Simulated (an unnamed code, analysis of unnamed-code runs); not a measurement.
**Vibrations at H_P in BP (F-43m)**

Which modes are local to H_P in BP (F-43m), and how do they shift with mass?

Program: the unnamed code. Level of theory: plane-wave PAW DFT, PBE; finite-displacement force constants among the atoms nearest to a defect, the others at rest; PAW set soft_1. Results are calculated unless marked as measured.

## 1. Starting point

The cell holds 54 atoms: 27 B, 26 P and 1 H. Its edges and angles: a = 9.648 Å, b = 9.648 Å, c = 9.648 Å, α = 60.0°, β = 60.0°, γ = 60.0°. It derives from BP (space group F-43m). Nearest the centre at fractional (0.250, 0.583, 0.583): H10 at 0.84 Å, B29 at 2.06 Å, B33 at 2.29 Å, B17 at 2.29 Å, B35 at 2.29 Å, P8 at 3.21 Å, P26 at 3.21 Å, P46 at 3.21 Å. The cell carries charge +1.

The cell's shortest repeat is 9.6 Å.

## 2. Vibrational modes, charge +1, moment 1

Forces under small displacements give the force constants. A mode that lives on the defect needs only the atoms around it, at up to six displacements each.

The 5 atoms nearest to the defect's light atom are displaced in turn, the others stay at rest.

phon.qp1_M1/input.yaml

```yaml
crystal:
  lattice:
    - [0.0, 6.82214757, 6.82214757]
    - [6.82214757, 0.0, 6.82214757]
    - [6.82214757, 6.82214757, 0.0]
  atoms:
    - { symbol: B, position: [-0.00114020142, 0.00186118163, -0.0001855158] }
    - { symbol: P, position: [0.24920486511, 0.25225047424, 0.24944975426] }
    - { symbol: B, position: [-0.00104312479, 0.00171388854, 0.33251065978] }
    - { symbol: P, position: [0.24863959507, 0.2520625426, 0.58220124607] }
    - { symbol: B, position: [-0.00101662795, 0.00171522279, 0.66716402778] }
    - { symbol: P, position: [0.24868440839, 0.25203612083, 0.91744199653] }
    - { symbol: B, position: [-0.00031258462, 0.33415901133, -0.00044806348] }
    - { symbol: P, position: [0.24800540522, 0.58381136889, 0.25169211152] }
    - { symbol: B, position: [-0.00043742647, 0.33463021666, 0.33306171976] }
    - { symbol: H, position: [0.28542653549, 0.47713017436, 0.61870113468] }
    - { symbol: B, position: [-0.00032878157, 0.3341892799, 0.66694343563] }
    - { symbol: P, position: [0.24805934203, 0.58380284495, 0.91682570294] }
    - { symbol: B, position: [-0.0009049319, 0.66916905904, -0.00052579878] }
    - { symbol: P, position: [0.24781413882, 0.91973599361, 0.25146928054] }
    - { symbol: B, position: [-0.00093588842, 0.66920839255, 0.33258847032] }
    - { symbol: P, position: [0.24786531373, 0.91973606845, 0.5813941468] }
    - { symbol: B, position: [-0.04035649213, 0.68170412874, 0.67949568628] }
    - { symbol: P, position: [0.24821818664, 0.91956766661, 0.91630410687] }
    - { symbol: B, position: [0.33267402024, 0.00244336139, -0.0009555867] }
    - { symbol: P, position: [0.58289307753, 0.25185064554, 0.24919500823] }
    - { symbol: B, position: [0.33364446694, 0.00171220172, 0.33252245517] }
    - { symbol: P, position: [0.58391376529, 0.25204504046, 0.5822312054] }
    - { symbol: B, position: [0.33269164391, 0.00251091228, 0.66623933129] }
    - { symbol: P, position: [0.58291063474, 0.25182727285, 0.91644465403] }
    - { symbol: B, position: [0.33342843052, 0.33416960725, -0.00044376208] }
    - { symbol: P, position: [0.5833136242, 0.58379276219, 0.2517105477] }
    - { symbol: B, position: [0.3334207717, 0.33417229844, 0.33321823997] }
    - { symbol: P, position: [0.58332261873, 0.58381272606, 0.58157358535] }
    - { symbol: B, position: [0.3369928705, 0.32230913899, 0.67051576374] }
    - { symbol: P, position: [0.58292261374, 0.58454268811, 0.91645738843] }
    - { symbol: B, position: [0.33370756592, 0.6696735959, -0.00153046449] }
    - { symbol: P, position: [0.58314707148, 0.91871161801, 0.24925623586] }
    - { symbol: B, position: [0.34596867879, 0.68171271799, 0.29317908114] }
    - { symbol: P, position: [0.58273979319, 0.91960483011, 0.58176637966] }
    - { symbol: B, position: [0.34599370023, 0.68172243107, 0.67950649561] }
    - { symbol: P, position: [0.58276227835, 0.9195320815, 0.91632376656] }
    - { symbol: B, position: [0.66629615851, 0.00184855042, -0.00017535529] }
    - { symbol: P, position: [0.91592693311, 0.25224491625, 0.24945360729] }
    - { symbol: B, position: [0.66627594965, 0.00187746182, 0.33240228871] }
    - { symbol: P, position: [0.91592997192, 0.25224331194, 0.58272836304] }
    - { symbol: B, position: [0.66544371349, 0.00247423552, 0.66624478334] }
    - { symbol: P, position: [0.9156534671, 0.25183774636, 0.91642960312] }
    - { symbol: B, position: [0.66632223408, 0.33433764085, -0.00014909018] }
    - { symbol: P, position: [0.91628034716, 0.58448428894, 0.24977010032] }
    - { symbol: B, position: [0.66601982955, 0.33415235266, 0.33323536579] }
    - { symbol: P, position: [0.91814085317, 0.58381835232, 0.58154313202] }
    - { symbol: B, position: [0.66603210827, 0.33417777113, 0.6669578641] }
    - { symbol: P, position: [0.91816612446, 0.58379093694, 0.91682639235] }
    - { symbol: B, position: [0.66500112916, 0.66963195665, -0.00149081008] }
    - { symbol: P, position: [0.91571344736, 0.91872444192, 0.24924409358] }
    - { symbol: B, position: [0.66595581226, 0.66919386581, 0.33261007822] }
    - { symbol: P, position: [0.91788923697, 0.91972630662, 0.58137579955] }
    - { symbol: B, position: [0.66493498487, 0.66971090451, 0.66724919835] }
    - { symbol: P, position: [0.91572957521, 0.9186886882, 0.91667849059] }
  host:
    repeats: [3, 3, 3]
    atoms:
      - { symbol: B, position: [0.0, 0.0, 0.0] }
      - { symbol: P, position: [0.75, 0.75, 0.75] }
total_charge: 1
basis:
  ecutwfc: 420
  xc_grid: 2
hamiltonian:
  xc: pbe
  pseudopotentials: { kind: paw, paw: { folder: soft_1 } }
kpoints:
  mp_grid: { grid: [1, 1, 1] }
magnetization:
  spin_polarized: true
  initial_magnetization: 1
  spin_locking: { lock_magnetization: hard }
scf:
  occupations: { method: fermi_dirac, width: 0.01 }
  max_iter: 80
output: {}
checkpoint:
  read: "../qp1_M1.relax_smeared.run"
  write: "../phon.qp1_M1.run"
  compress: false
  write_wavefunctions: false
  write_every: 100000
phonons:
  supercell: [1, 1, 1]
  displaced_sites: [3, 5, 9, 21, 28]
```

Run with:

```bash
> dft run input.yaml --threads 4 --pin off --max-ram 7536MiB --backend cpu --events-out ev --progress --plain --runs-dir out
```

Numbers of over 12 decimals in the logs are rounded to 6 here.

Log:

```text
[... repeated set-up lines and file paths are left out, and long positions are rounded to six places ...]
Engine: dft, aarch64-unknown-linux-gnu
Pseudopotentials: kind: paw
Pseudopotential: B, paw, valence charge 3, recommended cutoff 420 eV (normal), soft_1/B.paw
Pseudopotential: P, paw, valence charge 5, recommended cutoff 420 eV (normal), soft_1/P.paw
Pseudopotential: H, paw, valence charge 1, recommended cutoff 420 eV (normal), soft_1/H.paw
Functional definition: PBE
  parameter kappa = 0.804
  parameter beta = 0.066725
  exchange = pbe_x(kappa = kappa, mu = beta*pi^2/3)
  correlation = pbe_c(beta = beta)
Crystal: 54 atoms, lattice volume = 635.029 Å³
Basis set: ecut = 420 eV, 12339 PW (Γ), exchange–correlation on 144×144×144 points (8 copies of the dense FFT grid, shifted against one another)
Bands: 160, of which v1, the nominal top of the filled ones, is band 106 counted from 1 (105 counted from 0)
Symmetry: 1 space group operations
k-points: 1
Non-local potential: B, projectors of the file, l = 0: 2, l = 1: 2, l = 2: 1
Non-local potential: P, projectors of the file, l = 0: 2, l = 1: 2, l = 2: 1
Non-local potential: H, projectors of the file, l = 0: 2, l = 1: 1
PAW form: soft (Blöchl's): semilocal exchange-correlation on the pseudo side does not see the compensation charge
PAW one-centre angular grid: B, 110 points (default); XC on 64 Gauss nodes
PAW one-centre angular grid: P, 110 points (default); XC on 64 Gauss nodes
PAW one-centre angular grid: H, 110 points (default); XC on 64 Gauss nodes
Initial density: read from a saved state, or passed on in memory by an earlier SCF of this step, an earlier step, the calling program or the single point that the run made first
Starting moments: Σ|m| = 1 μB on 54 of 54 sites; this step starts from the density that it was given
Initial wavefunctions: those read from a saved state, or passed on in memory by an earlier step or the calling program
Functional: x = pbe(κ = 0.804, μ = 0.219515), c = pbe(β = 0.066725)
iter 1 solved again at ethr=1.00e-12 eV; its pass at ethr=3.10e-3 eV (dr2=1.92e-9 eV) is discarded
SCF iter   1: F=—  HF=-23886.999395 eV  |F-HF|=—  |Δ(HF+E_count)|=         —  Δρ=3.22e-7 (↑3.22e-7 ↓2.47e-7)  dr2=1.89e-9  dr2_m=1.96e-10  M=1.000 μB ∫|m|=1.192 μB  β_m=0.30  ethr=1.00e-12  ⟨swp⟩=3.5  Hψ=1166  notcnv=0
preconditioner: auto → Resta (q_TF=auto, 2.271 Å⁻¹)  ε∞=5.5  [insulator: Δε(μ)=0.778 eV  Ē_g=10.127 eV  σ=0.010 eV  W_gap=1.00  n_scr=136 (ndim 8)  ℏωp=21.4 eV  f_vac=0.000  D(μ)=0.00/eV (n_scr^D=0)  ε∞_Penn≈5.5]
spin=Collinear: Resta preconditioning applied to the charge; magnetization (m = ρ↑ − ρ↓) channel mixes plain (no charge-response kernel on spin).
SCF iter   2: F=—  HF=-23886.999395 eV  |F-HF|=—  |Δ(HF+E_count)|=  6.00e-10  Δρ=2.41e-7 (↑2.41e-7 ↓2.05e-7)  dr2=9.65e-10  dr2_m=1.27e-10  M=1.000 μB ∫|m|=1.192 μB  β_m=0.65  ethr=1.00e-12  ⟨swp⟩=1.0  Hψ=320  notcnv=0
SCF iter   3: F=—  HF=-23886.999395 eV  |F-HF|=—  |Δ(HF+E_count)|=   1.22e-9  Δρ=8.79e-8 (↑8.79e-8 ↓6.23e-8)  dr2=1.30e-10  dr2_m=1.90e-11  M=1.000 μB ∫|m|=1.192 μB  β_m=0.73  ethr=1.00e-12  ⟨swp⟩=2.0  Hψ=491  notcnv=0
SCF iter   4: F=-23886.999395 eV  HF=-23886.999395 eV  |F-HF|=3.64e-12  |Δ(HF+E_count)|=  1.38e-10  Δρ=1.83e-8 (↑1.79e-8 ↓1.83e-8)  dr2=2.98e-12  dr2_m=1.21e-12  M=1.000 μB ∫|m|=1.192 μB  ethr=1.00e-12  ⟨swp⟩=5.0  Hψ=916  notcnv=0
SCF 1 converged in 4 iterations: F = -23886.999395 eV  dr2 = 2.98e-12
[...]
SCF 2 converged in 8 iterations: F = -23886.999309 eV  dr2 = 2.37e-12
[...]
SCF 3 converged in 3 iterations: F = -23886.999345 eV  dr2 = 1.56e-12
[...]
SCF 4 converged in 8 iterations: F = -23886.999332 eV  dr2 = 2.46e-12
[...]
SCF 5 converged in 3 iterations: F = -23886.999316 eV  dr2 = 2.59e-12
[...]
SCF 13 converged in 3 iterations: F = -23886.999341 eV  dr2 = 1.60e-12
[...]
SCF 14 converged in 7 iterations: F = -23886.999381 eV  dr2 = 4.20e-12
[...]
SCF 27 converged in 3 iterations: F = -23886.999348 eV  dr2 = 1.64e-12
[...]
SCF 28 converged in 8 iterations: F = -23886.999335 eV  dr2 = 1.76e-12
[...]
SCF 29 converged in 3 iterations: F = -23886.999319 eV  dr2 = 2.43e-12
[...]
SCF 30 converged in 8 iterations: F = -23886.999323 eV  dr2 = 2.49e-12
[...]
SCF 31 converged in 3 iterations: F = -23886.999325 eV  dr2 = 4.20e-12
SCF converged after 4 iterations
Magnetization: 1.0000 μB (106.0000 up, 105.0000 down)
Absolute magnetization: 1.1966 μB (∫|ρ↑−ρ↓|, with the PAW one-centre terms)
Spin contamination: 0.0064 ħ² per cell (⟨S²⟩ above its minimum at these occupations)
Per-site moments (μB) at R_I (Å): [(0.00286114, 0.810291), (0.00127631, 0.811214), (0.00332892, 0.808721), [... 51 left out ...]
Free energy (F): -23886.999395 eV
Harris-Foulkes:  -23886.999395 eV  (|F-HF|=3.64e-12)
Internal energy: -23886.999395 eV  (E = F + TS)
E sigma→0 (E₀):  -23886.999395 eV
Fermi energy:    9.278516 (↑ 9.649718, ↓ 9.003868) eV
--- Per-component energies (eV) ---
  E_band       = 524.398449
  E_kinetic    = 3219.543922
  E_local      = -1920.539140  (includes V_loc(G=0)·N_el)
  E_nonlocal   = 1033.755457
  E_hartree    = 561.927880
  E_xc         = -2808.456212
  E_vxc        = -2663.788725  (∫ρ·V_xc dr)
  E_paw        = -16621.991199  (= ΣΔE_a)
  E_vpaw       = -268.427983  (= ΣTr[D̂ρ^β])
  E_aug_tail   = -0.000852  (compensation charges beyond the density's cutoff)
  E_ewald      = -7351.239252
  E_smearing   = -0.000000  (= −TS)
  E_closure    = 0.000000  (closes the sum)
  E_deformation_potential = 15.786771  (in the stress; not in F)
  Σ components = -23886.999395   (vs F -23886.999395, Δ=0.00e0)
--- Forces (eV/Å), atoms counted from 1 ---
  atom   1  B      0.00179481    -0.00195401     0.00249514
  atom   2  P     -0.00070784     0.00173657    -0.00017973
  [... 1 atom left out ...]
  atom   4  P     -0.00728107     0.00308196    -0.00395288
  [... 3 atoms left out ...]
  atom   8  P     -0.00013575     0.00438628     0.00817917
  [... 1 atom left out ...]
  atom  10  H      0.00394981     0.00241069    -0.00005482
  [... 6 atoms left out ...]
  atom  17  B     -0.00258666     0.00127452    -0.00481946
  [... 4 atoms left out ...]
  atom  22  P     -0.00828912     0.00334140    -0.00049636
  [... 3 atoms left out ...]
  atom  26  P      0.00035078    -0.00609894    -0.00434270
  [... 2 atoms left out ...]
  atom  29  B      0.00219905    -0.00267727     0.00304527
  [... 3 atoms left out ...]
  atom  33  B     -0.00545408     0.00166595    -0.00271616
  [... 1 atom left out ...]
  atom  35  B     -0.00333452     0.00529923    -0.00245718
  [... 10 atoms left out ...]
  atom  46  P      0.00627080     0.00352849     0.00163286
  [... 8 atoms left out ...]
  max |Σ_I F_I| component: 1.29e-7 eV/Å
--- Band table (eV) ---
  k-point 0 ↑: bands = ["-6.4725", "-4.6900", "-4.6897", "-4.6749", [... 152 left out ...] "15.2545", "15.2548", "15.3657", "16.5294"]
  k-point 0 ↓: bands = ["-6.4554", "-4.6628", "-4.6625", "-4.6596", [... 152 left out ...] "15.3080", "15.3083", "15.4363", "16.5846"]
--- Phonons: 30 displaced members + reference (amplitude 0.0025 Å, Σ member SCF iterations 168) ---
  symmetry images taken by strict's conditions (phonons.symmetry_images: auto; settled by no image being taken that strict refuses)
  force constants formed among 5 of 54 sites (P 3, P 5, H 9, P 21, B 28); the other 49 at rest. The modes move the named sites alone.
  the frequencies, the zero-point energy and the sums are of the block with the acoustic sum rule laid on its rows. Row sums over every site: 3.7e-4 eV/Å² at the most
  transpose residual: 1.9e-4 eV/Å²
  largest component of a force at the reference: 8.3e-3 eV/Å on a named site, 9.0e-3 eV/Å on a site at rest
  frequencies among the named sites at Γ of the cell (cm⁻¹): 311.07 311.10 346.79 412.01 412.14 422.71 457.29 457.35 458.30 556.48 707.43 707.84 839.10 839.15 2333.88
  unstable modes among the named sites: 0
  frequencies as built, with no sum rule (cm⁻¹): 311.08 311.10 346.79 412.01 412.14 422.71 457.29 457.35 458.30 556.48 707.45 707.84 839.11 839.17 2333.85
  zero-point energy: 0.593429 eV/cell   skipped modes (ω ≤ 0): 0
  not written: the harmonic force-constant file, the file of eigenvectors (these modes' are written with the force constants), the density of states and the dispersion, which are of every site
```

It took 2.3 min on 4 threads of Arm Neoverse V1, shared host; peak memory 1 GiB; 9 min of CPU time.

Frequencies (cm⁻¹): 311, 311, 347, 412, 412, 423, 457, 457, 458, 556, 707, 708, 839, 839, 2334.

The highest modes, neighbours within 0.3 cm⁻¹ together, with the atoms that hold the largest share of the mass-weighted motion:

| mode (cm⁻¹) | modes | mostly on | share |
| --- | --- | --- | --- |
| 2334 | 1 | H10 | 0.92 |
| 839 | 2 | H10 | 0.54 |
| 708 | 1 | B29 | 0.40 |
| 707 | 1 | H10 | 0.40 |
| 556 | 1 | B29 | 0.57 |
| 458 | 1 | 3 P atoms | 0.98 |
| 457 | 2 | 3 P atoms | 1.00 |
| 423 | 1 | 3 P atoms | 1.00 |
| 412 | 2 | 3 P atoms | 0.98 |

Displacements in the mode at 2334 cm⁻¹, the longest set to 1:

| atom | x | y | z |
| --- | --- | --- | --- |
| H10 | 0.58 | -0.58 | 0.58 |
| B29 | -0.05 | 0.05 | -0.05 |

The same force constants with one atom's mass changed (harmonic; one of equivalent atoms and modes; a selection: the three modes with most weight on each atom were tried, and rows pass where the shift fits the atom's share). 0.113 u is the muon, whose zero-point motion makes the harmonic value poor.

| atom | mass (u) | new mass (u) | mode (cm⁻¹) | with the new mass (cm⁻¹) | old over new |
| --- | --- | --- | --- | --- | --- |
| B29 | 10.810 | 10.013 | 839 | 854 | 0.983 |
| B29 | 10.810 | 10.013 | 556 | 569 | 0.978 |
| H10 | 1.008 | 0.113 | 2334 | 6718 | 0.347 |
| H10 | 1.008 | 2.014 | 2334 | 1718 | 1.358 |
| H10 | 1.008 | 3.016 | 2334 | 1460 | 1.599 |

## 3. Results

| Item | Value |
| --- | --- |
| atoms displaced | 5 |
| highest modes | 2334, 839 (2 modes), 708, 707 cm⁻¹ |
| highest mode lies on | H10, share 0.92 |

What this shows: The highest mode among the displaced atoms lies at 2334 cm⁻¹, with a share of 0.92 on H10. More than 3 % above the host's highest zone-centre mode (804 cm⁻¹, from a linear-response run of the host's unit cell, which may be at another functional or a lower cutoff, so it is good to some per cent) lie 2334 cm⁻¹ (H10), 839 cm⁻¹ (2 modes, H10). A mode above the host's spectrum can't spread into the crystal, and holding atoms can only lower the highest mode, so that one is local unless the host has higher modes off the zone centre. In the relaxed cell the nearest neighbours of H10 are B29 at 1.22 Å, P4 at 2.57 Å and P22 at 2.57 Å. Deuterium moves the 2334 cm⁻¹ mode to 1718 cm⁻¹, a ratio of 1.358 against √2 = 1.414 for a hydrogen on a fixed wall. These values are harmonic: anharmonicity lowers a free stretch of hydrogen by some per cent, and for hydrogen in a short hydrogen bond or a bridge it is much larger. Limits: harmonic modes at zero temperature, the far atoms held, one cell of 54 atoms sampled at the zone centre, and PBE's own bond lengths, which move frequencies by a few per cent.

[Logs are printed without paths, hosts, clocks, repeated set-up lines and the standing remarks that a program may print on its own settings, such as how far it seeks lower states.]

[Hosts, paths, dates, database ids (printed as entryN), source tags and the programs' standing remarks are cut or masked in the printed files.]

[For some hosts the program warned that the k-mesh of the response run may be too coarse for force constants and the static dielectric constant; such warnings are not shown here.]
